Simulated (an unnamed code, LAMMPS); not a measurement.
# Settings and their price: amorphous polycarbonate of ethylene (as short chains C26O24H38) at 300 K (176 atoms)

Density of this cell: 1.28 g/cm³. The cell holds 176 atoms: 52 C, 48 O and 76 H. Its edges and angles: a = 12.392 Å, b = 12.392 Å, c = 12.392 Å, α = 90.0°, β = 90.0°, γ = 90.0°. 2 polycarbonate of ethylene chains of 8 units with methyl end groups placed at random, at 1.28 g/cm³; overlaps pushed apart, then 20 ps at 800 K with MMFF94 bonds, angles, torsions, charges and radii (Halgren, J. Comput. Chem. 17, 490 (1996)) in harmonic and 12-6 forms. Snapshot after 30 ps at 300 K and fixed volume.

Geometry: as in the input.

Reference run: Kohn-Sham DFT, PBE+D4, PAW (set soft_2), plane waves (unnamed code), cutoff 420 eV, Γ point, gaussian smearing of 0.025 eV.

- r.m.s. force component: 0.9482 eV/Å
- pressure: 0.8241 GPa
- gap (highest filled to lowest empty level): 5.211 eV
- SCF cycles: 10
- time: 38 s on 4 threads of Arm Neoverse V2, shared host

**Question.** The same geometry is run again with each of these changes. How far do the results move, and how long does each run take?
- functional RPBE+D4
- accuracy high
- dispersion D3(BJ)
- cutoff 300 eV
- functional BLYP+D4
- support functions low
- hamiltonian.dispersion = "d3bjatm", scf.initial_density.chi_scale = 0.3, scf.occupations.method = "fermi_dirac" and scf.occupations.width = 0.05

Each row is set against the plane-wave reference (Kohn-Sham DFT, PBE+D4, PAW (set soft_2), plane waves; r.m.s. force component 0.948 eV/Å). Energies are set beside the reference only for runs with its functional, potentials and electron count. The program adds a Pulay correction for the finite basis to its stress, so pressure follows the cutoff otherwise than in a code without one. Times are for 4 threads of Arm Neoverse V2, shared host. The reference's time includes grids, which some other runs skip.

```tsv
run	Δ force, r.m.s. (meV/Å)	share of r.m.s. force (%)	Δ energy (meV/atom)	Δ pressure (GPa)	Δ gap (eV)	cycles	time	host memory (GiB)
reference	-	-	-	-	-	10	38 s	2.6
functional RPBE+D4	103	10.8	-	0.871	0.0439	10	36 s	2.7
accuracy high	0.012	0.0013	0	0	0	12	42 s	2.7
dispersion D3(BJ)	4.77	0.503	-	-0.0078	0	10	32 s	2.6
cutoff 300 eV	117	12.3	173	1.13	-0.008	11	25 s	1.7
functional BLYP+D4	133	14.0	-	0.486	0.0157	11	37 s	2.7
support functions low	6.21	0.654	-4.81	-0.0317	6.0e-4	13	2.6 min	3.9
hamiltonian.dispersion = "d3bjatm", scf.initial_density.chi_scale = 0.3, scf.occupations.method = "fermi_dirac" and scf.occupations.width = 0.05	4.57	0.482	-	0.0585	-1.0e-4	15	51 s	2.6
```

Among the changes of functional, dispersion, potentials or spin set against this reference that can be judged, functional BLYP+D4 moves the forces most, by 133 meV/Å r.m.s. (14 %). Left aside here: hamiltonian.dispersion = "d3bjatm", scf.initial_density.chi_scale = 0.3, scf.occupations.method = "fermi_dirac" and scf.occupations.width = 0.05 (4.6 meV/Å). Among numerical settings the force difference runs from 0.012 meV/Å (accuracy high) to 117 meV/Å (cutoff 300 eV). At 176 atoms the run with support functions low takes roughly 4.1 times the time of plane waves (whose run also made extra analyses, so the like-for-like ratio is larger), in 13 SCF cycles against 10. Differences between support functions and plane waves include what basis error the plane-wave run still has. 

[Logs are printed without paths, hosts, clocks, repeated set-up lines and the standing remarks that a program may print on its own settings, such as how far it seeks lower states.]

[Hosts, paths, dates, database ids (printed as entryN), source tags and the programs' standing remarks are cut or masked in the printed files.]

[The MMFF94 radii named for the starting cell were scaled by 0.96; in molecules described by MMFF94, hydrogen bound to N, O or S took a small fixed 12-6 site in their place.]
